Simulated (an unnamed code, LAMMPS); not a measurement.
# Molecular dynamics of amorphous carbon (64 atoms)

How do the atoms of amorphous carbon (64 atoms) move, and what local order do they keep?

Calculated with the unnamed code; Kohn-Sham DFT, revPBE, PAW (set soft_2), plane waves.

## Step 1: The structure

The cell holds 64 atoms: 64 C. Its edges and angles: a = 7.590 Å, b = 7.590 Å, c = 7.590 Å, α = 90.0°, β = 90.0°, γ = 90.0°. 64 atoms (64 C) placed at random at 2.92 g/cm³, melted at 6000 K for 10 ps at fixed volume with the Tersoff potential (Tersoff, Phys. Rev. B 39, 5566 (1989)). Quenched from 6000 K to 300 K at 100 K/ps and fixed volume, held 5 ps, then minimised at fixed cell.

Limits known from the start: The quench rate of 100 K/ps is orders of magnitude faster than experiment, which tends to freeze in extra defects. The starting topology of bonds comes from the classical model.

## Step 2: The classical run that made the cell

A classical potential supplies the starting structure, since it reaches far longer times than DFT.

This step: classical MD, Tersoff potential (Tersoff, Phys. Rev. B 39, 5566 (1989)) (LAMMPS 22 Jul 2025 - Update 4).

Input file in.lmp:

```
# melt-quench of C64
units metal
atom_style atomic
boundary p p p
region box block 0 7.5903 0 7.5903 0 7.5903
create_box 1 box
mass 1 12.0110   # C
create_atoms 1 random 64 710519 NULL overlap 1.37 maxtry 2000
pair_style tersoff
pair_coeff * * SiCGe.tersoff C
neigh_modify delay 0 every 1 check yes
thermo_style custom step time temp pe press density
thermo_modify norm yes
timestep 0.0005
thermo 100
min_style cg
minimize 1e-4 1e-4 200 2000
reset_timestep 0
velocity all create 6000 710520 mom yes dist gaussian
fix lim all nve/limit 0.05
fix lan all langevin 6000 6000 0.05 710521 zero yes
thermo 500
run 1000 post no
unfix lim
unfix lan
thermo 3333
fix md all nvt temp 6000 6000 0.05
run 20000 post no
unfix md
thermo 11400
fix md all nvt temp 6000 300 0.05
run 114000 post no
unfix md
thermo 5000
fix md all nvt temp 300 300 0.05
run 10000 post no
unfix md
thermo 100
min_style cg
minimize 0 1e-3 2000 20000
write_dump all custom glass.dump id type xs ys zs modify sort id
```

Started as:

```console
lmp -in in.lmp -log none -nocite
```

Numbers of over 12 decimals in the logs are rounded to 6 here.

Output:

```text
LAMMPS (22 Jul 2025 - Update 4)
Created orthogonal box = (0 0 0) to (7.5903 7.5903 7.5903)
Created 64 atoms
   Step          Time           Temp          PotEng         Press         Density
         0   0              0             -2.4892831      761654.01      2.9189817
        48   0.024          0             -5.725634      -23856.598      2.9189817
Minimization stats:
  Stopping criterion = energy tolerance
  Energy initial, next-to-last, final =
     -2.48928305139108  -5.72542801747938  -5.72563402437488
  Force two-norm initial, final = 128.41374 9.0818008
  Iterations, force evaluations = 48 99
   Step          Time           Temp          PotEng         Press         Density
         0   0              6000          -5.725634       95486.887      2.9189817
       500   0.25           5915.3868     -5.684685       287140.98      2.9189817
      1000   0.5            5881.7469     -5.9440633      423737.85      2.9189817
   Step          Time           Temp          PotEng         Press         Density
      1000   0.5            5881.7469     -5.9440633      423737.85      2.9189817
      3333   1.6665         5311.765      -5.9967168      307813.5       2.9189817
      6666   3.333          5866.4625     -5.9560051      331432.51      2.9189817
      9999   4.9995         5557.6838     -6.033259       307703.7       2.9189817
     13332   6.666          5309.7249     -5.9193948      307157.07      2.9189817
     16665   8.3325         5959.5356     -6.0405761      444200.44      2.9189817
     19998   9.999          5984.6921     -6.1377915      280320.89      2.9189817
[... 1 line left out ...]
   Step          Time           Temp          PotEng         Press         Density
[... 12 lines left out ...]
   Step          Time           Temp          PotEng         Press         Density
[... 2 lines left out ...]
    145000   72.5           296.78534     -6.935269       17881.641      2.9189817
   Step          Time           Temp          PotEng         Press         Density
    145000   72.5           296.78534     -6.935269       17881.641      2.9189817
    145100   72.55          296.78534     -6.9724836      20835.707      2.9189817
    145102   72.551         296.78534     -6.9724836      20840.277      2.9189817
Minimization stats:
  Stopping criterion = linesearch alpha is zero
  Energy initial, next-to-last, final =
     -6.93526900611706  -6.97248360592052  -6.97248360592052
  Force two-norm initial, final = 17.251322 0.006440386
  Iterations, force evaluations = 102 476
```

## Step 3: Single point at the start

The forces at the start show how far the geometry lies from a minimum of this functional.

Input file input.yaml:

```yaml
crystal:
  lattice:
    - [7.5903, 0.0, 0.0]
    - [0.0, 7.5903, 0.0]
    - [0.0, 0.0, 7.5903]
  atoms:
    - { symbol: C, position: [0.55973, 0.10922, 0.93931] }
    - { symbol: C, position: [0.29919, 0.79324, 0.92402] }
    - { symbol: C, position: [0.97599, 0.12993, 0.47539] }
    - { symbol: C, position: [0.39601, 0.8968, 0.62913] }
    - { symbol: C, position: [0.04499, 0.49842, 0.5728] }
    - { symbol: C, position: [0.33682, 0.9397, 0.3069] }
    - { symbol: C, position: [0.5227, 0.58484, 0.01647] }
    - { symbol: C, position: [0.39741, 0.355, 0.76654] }
    - { symbol: C, position: [0.69928, 0.50962, 0.96175] }
    - { symbol: C, position: [0.89248, 0.20067, 0.09589] }
    - { symbol: C, position: [0.30382, 0.99869, 0.48477] }
    - { symbol: C, position: [0.86183, 0.44119, 0.5743] }
    - { symbol: C, position: [0.94027, 0.99767, 0.33753] }
    - { symbol: C, position: [0.07557, 0.85329, 0.68645] }
    - { symbol: C, position: [0.20168, 0.7907, 0.08445] }
    - { symbol: C, position: [0.82796, 0.24357, 0.55679] }
    - { symbol: C, position: [0.86702, 0.74587, 0.08983] }
    - { symbol: C, position: [0.77224, 0.69968, 0.76831] }
    - { symbol: C, position: [0.56745, 0.25422, 0.78164] }
    - { symbol: C, position: [0.24668, 0.26831, 0.83451] }
    - { symbol: C, position: [0.92234, 0.9619, 0.7396] }
    - { symbol: C, position: [0.0254, 0.86488, 0.08878] }
    - { symbol: C, position: [0.93483, 0.79798, 0.38826] }
    - { symbol: C, position: [0.04744, 0.51225, 0.23991] }
    - { symbol: C, position: [0.03731, 0.55098, 0.90828] }
    - { symbol: C, position: [0.46951, 0.61998, 0.20272] }
    - { symbol: C, position: [0.25005, 0.88959, 0.76934] }
    - { symbol: C, position: [0.5585, 0.52431, 0.34301] }
    - { symbol: C, position: [0.18919, 0.29511, 0.01573] }
    - { symbol: C, position: [0.6168, 0.95823, 0.61962] }
    - { symbol: C, position: [0.73986, 0.8898, 0.7625] }
    - { symbol: C, position: [0.71669, 0.34224, 0.87205] }
    - { symbol: C, position: [0.45467, 0.3597, 0.41424] }
    - { symbol: C, position: [0.96064, 0.14033, 0.77646] }
    - { symbol: C, position: [0.40655, 0.65004, 0.88743] }
    - { symbol: C, position: [0.24385, 0.67344, 0.43662] }
    - { symbol: C, position: [0.15232, 0.49395, 0.40641] }
    - { symbol: C, position: [0.85618, 0.62949, 0.93033] }
    - { symbol: C, position: [0.62827, 0.1433, 0.26786] }
    - { symbol: C, position: [0.76803, 0.27261, 0.22289] }
    - { symbol: C, position: [0.10924, 0.46106, 0.05998] }
    - { symbol: C, position: [0.55348, 0.20572, 0.43263] }
    - { symbol: C, position: [0.67165, 0.94805, 0.27393] }
    - { symbol: C, position: [0.35399, 0.55145, 0.7333] }
    - { symbol: C, position: [0.66322, 0.94923, 0.93312] }
    - { symbol: C, position: [0.64853, 0.84942, 0.44927] }
    - { symbol: C, position: [0.8853, 0.62525, 0.25294] }
    - { symbol: C, position: [0.17757, 0.1469, 0.12919] }
    - { symbol: C, position: [0.71499, 0.86272, 0.10144] }
    - { symbol: C, position: [0.12748, 0.19894, 0.71283] }
    - { symbol: C, position: [0.64052, 0.16324, 0.60314] }
    - { symbol: C, position: [0.13673, 0.5461, 0.73648] }
    - { symbol: C, position: [0.49699, 0.14665, 0.11935] }
    - { symbol: C, position: [0.00645, 0.05114, 0.15566] }
    - { symbol: C, position: [0.31072, 0.74752, 0.25419] }
    - { symbol: C, position: [0.40084, 0.67908, 0.57369] }
    - { symbol: C, position: [0.58885, 0.65026, 0.49038] }
    - { symbol: C, position: [0.07759, 0.76625, 0.51173] }
    - { symbol: C, position: [0.86651, 0.23637, 0.91254] }
    - { symbol: C, position: [0.33577, 0.06912, 0.17525] }
    - { symbol: C, position: [0.72585, 0.58107, 0.62176] }
    - { symbol: C, position: [0.73816, 0.47344, 0.27269] }
    - { symbol: C, position: [0.18099, 0.1676, 0.51977] }
    - { symbol: C, position: [0.26288, 0.33995, 0.42984] }
kpoints:
  mp_grid: { grid: [1, 1, 1] }
hamiltonian:
  xc: revpbe
scf:
  occupations: { method: gaussian, width: 0.05 }
output:
  forces: true
```

Started as:

```console
dft run input.yaml --threads 4 --pin off --max-ram 8192MiB --backend cpu --events-out ev --progress --plain --runs-dir out
```

Output:

```text
Engine: dft, aarch64-unknown-linux-gnu
Pseudopotentials: kind: paw
Pseudopotential: C, paw, valence charge 4, recommended cutoff 420 eV (normal), C.paw
Functional definition: revPBE
  parameter kappa = 1.245
  parameter beta = 0.066725
  exchange = pbe_x(kappa = kappa, mu = beta*pi^2/3)
  correlation = pbe_c(beta = beta)
Crystal: 64 atoms, lattice volume = 437.297 Å³
Basis set: ecut = 420 eV, 8409 PW (Γ), exchange–correlation on 108×108×108 points (8 copies of the dense FFT grid, shifted against one another)
Bands: 192, of which v1, the nominal top of the filled ones, is band 128 counted from 1 (127 counted from 0)
Symmetry: 1 space group operations
Space group: P1 (ITA 1), of the structure as read, at distance tolerance 7.6e-5 Å
k-points: 1
Non-local potential: C, projectors of the file, l = 0: 2, l = 1: 2, l = 2: 1
PAW form: soft (Blöchl's): semilocal exchange-correlation on the pseudo side does not see the compensation charge
PAW frozen core: C, regenerated for the run's functional, and the local potential with it (the file was generated under x = pbe(κ = 0.804, μ = 0.219515), c = pbe(β = 0.066725))
PAW one-centre angular grid: C, 110 points (default); XC on 64 Gauss nodes
Initial density: superposition of atomic densities (neutral atoms: chi_scale 0, normalization atom), corrected by the library's trained network
Initial wavefunctions: pseudopotential atomic-orbital guess
Functional: x = revpbe(κ = 1.245, μ = 0.219515), c = pbe(β = 0.066725)
SCF iter   1: F=—  HF=-16056.134273 eV  |F-HF|=—  |Δ(HF+E_count)|=         —  Δρ=2.05e-2  dr2=3.07e0  ethr=1.77e-3  ⟨swp⟩=6.0  Hψ=783  notcnv=0  defer=41
preconditioner: auto → Resta (q_TF=auto, 2.495 Å⁻¹)  ε∞=4.7  [insulator: Δε(μ)=0.163 eV  Ē_g=14.754 eV  σ=0.050 eV  W_gap=0.98  n_scr=122 (ndim 8)  ℏωp=28.4 eV  f_vac=0.000  D(μ)=3.34/eV (n_scr^D=18)  ε∞_Penn≈4.7]
SCF iter   2: F=—  HF=-16055.823659 eV  |F-HF|=—  |Δ(HF+E_count)|=   3.11e-1  Δρ=9.04e-3  dr2=5.60e-1  ethr=1.20e-3  ⟨swp⟩=1.0  Hψ=221  notcnv=0  defer=46
SCF iter   3: F=—  HF=-16055.746618 eV  |F-HF|=—  |Δ(HF+E_count)|=   7.70e-2  Δρ=2.39e-3  dr2=2.50e-2  ethr=2.19e-4  ⟨swp⟩=3.0  Hψ=244  notcnv=0  defer=57
SCF iter   4: F=—  HF=-16055.745511 eV  |F-HF|=—  |Δ(HF+E_count)|=   1.11e-3  Δρ=7.58e-4  dr2=2.87e-3  ethr=9.75e-6  ⟨swp⟩=3.0  Hψ=253  notcnv=0  defer=13
automatic band count: iteration 4 solves 148 bands in place of 192: the levels show a gap, and the empty bands left out lie too high to hold charge; the band table lists the bands solved (type scf.n_extra_bands for more)
SCF iter   5: F=—  HF=-16055.745556 eV  |F-HF|=—  |Δ(HF+E_count)|=   4.51e-5  Δρ=2.30e-4  dr2=3.20e-4  ethr=1.12e-6  ⟨swp⟩=3.0  Hψ=279  notcnv=0  defer=13
SCF iter   6: F=—  HF=-16055.745613 eV  |F-HF|=—  |Δ(HF+E_count)|=   5.72e-5  Δρ=6.79e-5  dr2=2.14e-5  ethr=1.25e-7  ⟨swp⟩=3.0  Hψ=276  notcnv=0  defer=13
SCF iter   7: F=—  HF=-16055.745676 eV  |F-HF|=—  |Δ(HF+E_count)|=   6.28e-5  Δρ=2.42e-5  dr2=4.94e-6  ethr=8.35e-9  ⟨swp⟩=3.0  Hψ=335  notcnv=0  defer=13
SCF iter   8: F=—  HF=-16055.745676 eV  |F-HF|=—  |Δ(HF+E_count)|=   7.32e-7  Δρ=6.34e-6  dr2=2.00e-7  ethr=1.93e-9  ⟨swp⟩=2.0  Hψ=154  notcnv=0  defer=13
SCF iter   9: F=-16055.745676 eV  HF=-16055.745676 eV  |F-HF|=1.59e-8  |Δ(HF+E_count)|=   4.95e-8  Δρ=2.16e-6  dr2=2.87e-8  ethr=3.91e-11  ⟨swp⟩=4.0  Hψ=493  notcnv=0
SCF 1 converged in 9 iterations: F = -16055.745676 eV  dr2 = 2.87e-8
  greatest PAW one-centre occupation: 0.690 electrons in one spin orbital (limit 2), on the C atom at site 59 (counted from 0), in its partial waves of l = 0
SCF converged after 9 iterations
Free energy (F): -16055.745676 eV
Harris-Foulkes:  -16055.745676 eV  (|F-HF|=1.59e-8)
Internal energy: -16055.712934 eV  (E = F + TS)
E sigma→0 (E₀):  -16055.729305 eV
Entropy (-TS):   -0.032742 eV (-0.512 meV/atom)
Fermi energy:    10.848619 eV
--- Per-component energies (eV) ---
  E_band       = 435.771008
  E_kinetic    = 5768.199585
  E_local      = -5823.931248  (includes V_loc(G=0)·N_el)
  E_nonlocal   = 1693.168606
  E_hartree    = 1497.302134
  E_xc         = -3070.452894
  E_vxc        = -3802.719067  (∫ρ·V_xc dr)
  E_paw        = -6393.577927  (= ΣΔE_a)
  E_vpaw       = -393.552207  (= ΣTr[D̂ρ^β])
  E_aug_tail   = 0.000455  (compensation charges beyond the density's cutoff)
  E_ewald      = -9725.674926
  E_core_change = -0.746720  (= ΣΔE_core)
  E_smearing   = -0.032742  (= −TS)
  E_closure    = 0.000000  (closes the sum)
  Σ components = -16055.745676   (vs F -16055.745676, Δ=0.00e0)
--- Forces (eV/Å), atoms counted from 1 ---
  atom   1  C      0.03669222    -1.08168759    -0.38738111
  atom   2  C     -1.64692120     1.89490411     1.04596741
  atom   3  C     -1.29550594     0.81562638    -2.01692802
  atom   4  C     -0.57072410    -0.57676426    -0.13126807
  atom   5  C     -0.90085786     2.26484673     1.96033104
  atom   6  C      0.29160407    -0.81401599     2.73190783
  atom   7  C     -0.23444027     0.35975547     3.09427327
  atom   8  C      1.86587892     1.27051898    -0.59835352
  atom   9  C     -1.74447061    -2.72782122     0.83356283
  atom  10  C     -3.22347725     0.21365552    -2.19266914
  atom  11  C      1.65346964     1.17782156    -1.09656243
  atom  12  C     -2.92533875    -1.10606289     0.48089615
  atom  13  C     -0.38776111    -1.43598645     0.51814264
  atom  14  C      0.66736319     1.84992984    -0.65842898
[...]
atom  63  C     -1.50446385     0.34059207    -0.41901252
  atom  64  C      4.67912952    -1.02980958     0.17620416
  max |Σ_I F_I| component: 4.08e-5 eV/Å
```

Elapsed: 2 s, on 4 threads of Arm Neoverse V2, shared host; peak memory 0.54 GiB.

Read from the output:

| Quantity | Value |
| --- | --- |
| free energy | -16055.7457 eV |
| free energy per atom | -250.8710 eV/atom |
| SCF cycles | 9 |
| r.m.s. force component | 1.429 eV/Å |
| longest force | 4.794 eV/Å |
| Fermi energy | 10.85 eV |

The r.m.s. force component of 1.4 eV/Å sets the starting point.

Neighbours are counted within 1.85 Å (C-C).

Length of the force by element and coordination:

| element | coordination | atoms | mean length of the force (eV/Å) | spread | least | most |
| --- | --- | --- | --- | --- | --- | --- |
| C | all | 64 | 2.22 | 1.10 | 0.446 | 4.79 |
| C | 3 | 46 | 2.56 | 1.07 | 0.446 | 4.79 |
| C | 4 | 18 | 1.35 | 0.576 | 0.815 | 2.83 |

(Part 1 of 3 ends here.)

[Logs are printed without paths, hosts, clocks, repeated set-up lines and the standing remarks that a program may print on its own settings, such as how far it seeks lower states.]

[Hosts, paths, dates, database ids (printed as entryN), source tags and the programs' standing remarks are cut or masked in the printed files.]
